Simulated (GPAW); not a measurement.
# Calculated records

```
! title: O K ELNES/XANES of BaPbO3 (I4/mcm) from DFT
! method: X-ray absorption from dipole matrix elements to empty bands, plane-wave PAW LDA (and 1 further level or step)
! program: GPAW 26.7.0
! settings of one run: absorber element O, edge K, core hole XCH, cutoff 500 eV, 6×6×6 k-mesh, smearing width 0.1 eV, charge keyword -1 e, hole distance 6.038 Å, k mesh spectrum 7×7×7, empty bands 98, core width tabulated 0.1559 eV
! cost: 7 runs, 40 min in all on 4 MPI ranks of Arm Neoverse V2, shared host (the runs of this entry)
! notes: The unit cell’s mesh shows no gap over 0.35 eV. That is right for a metallic compound; for a small-gap or correlated insulator it would be the fault of the functional or of the assumed magnetic order, and the hole would be screened too well. The holes are only 6.0 Å apart, so the shape is probably not converged with cell size; no larger cell was run here. The structure is a computed Materials Project entry and may be a hypothetical form.
! absorber and edge: O K, atom 5 of the ground-state input (counted from 1)
! surroundings: 2 Pb at 2.18 Å (linear, site symmetry 422)
! highest intensity below 16 eV: 4.2 eV above the zero, height 2.36
! photon energy of the zero, with the added terms: 523.8 eV (raw 532.6 eV; LDA puts this hole about 4 eV below PBE, itself good to a few eV)
CELL_PARAMETERS angstrom
-3.01922 3.01922 4.36185
3.01922 -3.01922 4.36185
3.01922 3.01922 -4.36185
ATOMIC_POSITIONS crystal
Pb 0.50000 0.50000 0.00000
Pb 0.00000 0.00000 0.00000
Ba 0.75000 0.25000 0.50000
Ba 0.25000 0.75000 0.50000
O 0.25000 0.25000 0.00000
O 0.75000 0.75000 0.00000
O 0.29639 0.79639 0.09278
O 0.79639 0.70361 0.50000
O 0.20361 0.29639 0.50000
O 0.70361 0.20361 0.90722
```

[Logs are printed without paths, hosts, clocks, repeated set-up lines and the standing remarks that a program may print on its own settings, such as how far it seeks lower states.]

[Hosts, paths, dates, database ids (printed as entryN), source tags and the programs' standing remarks are cut or masked in the printed files.]

[Lists of maxima count a maximum above −3 eV only where it reaches 4 % of the highest in the window and stands out from its surroundings by 2 % of it (1.5 % where it reaches 55 %); shoulders and weaker maxima are passed over, and of the rest the first, up to two pre-edge ones and the few strongest are named.]
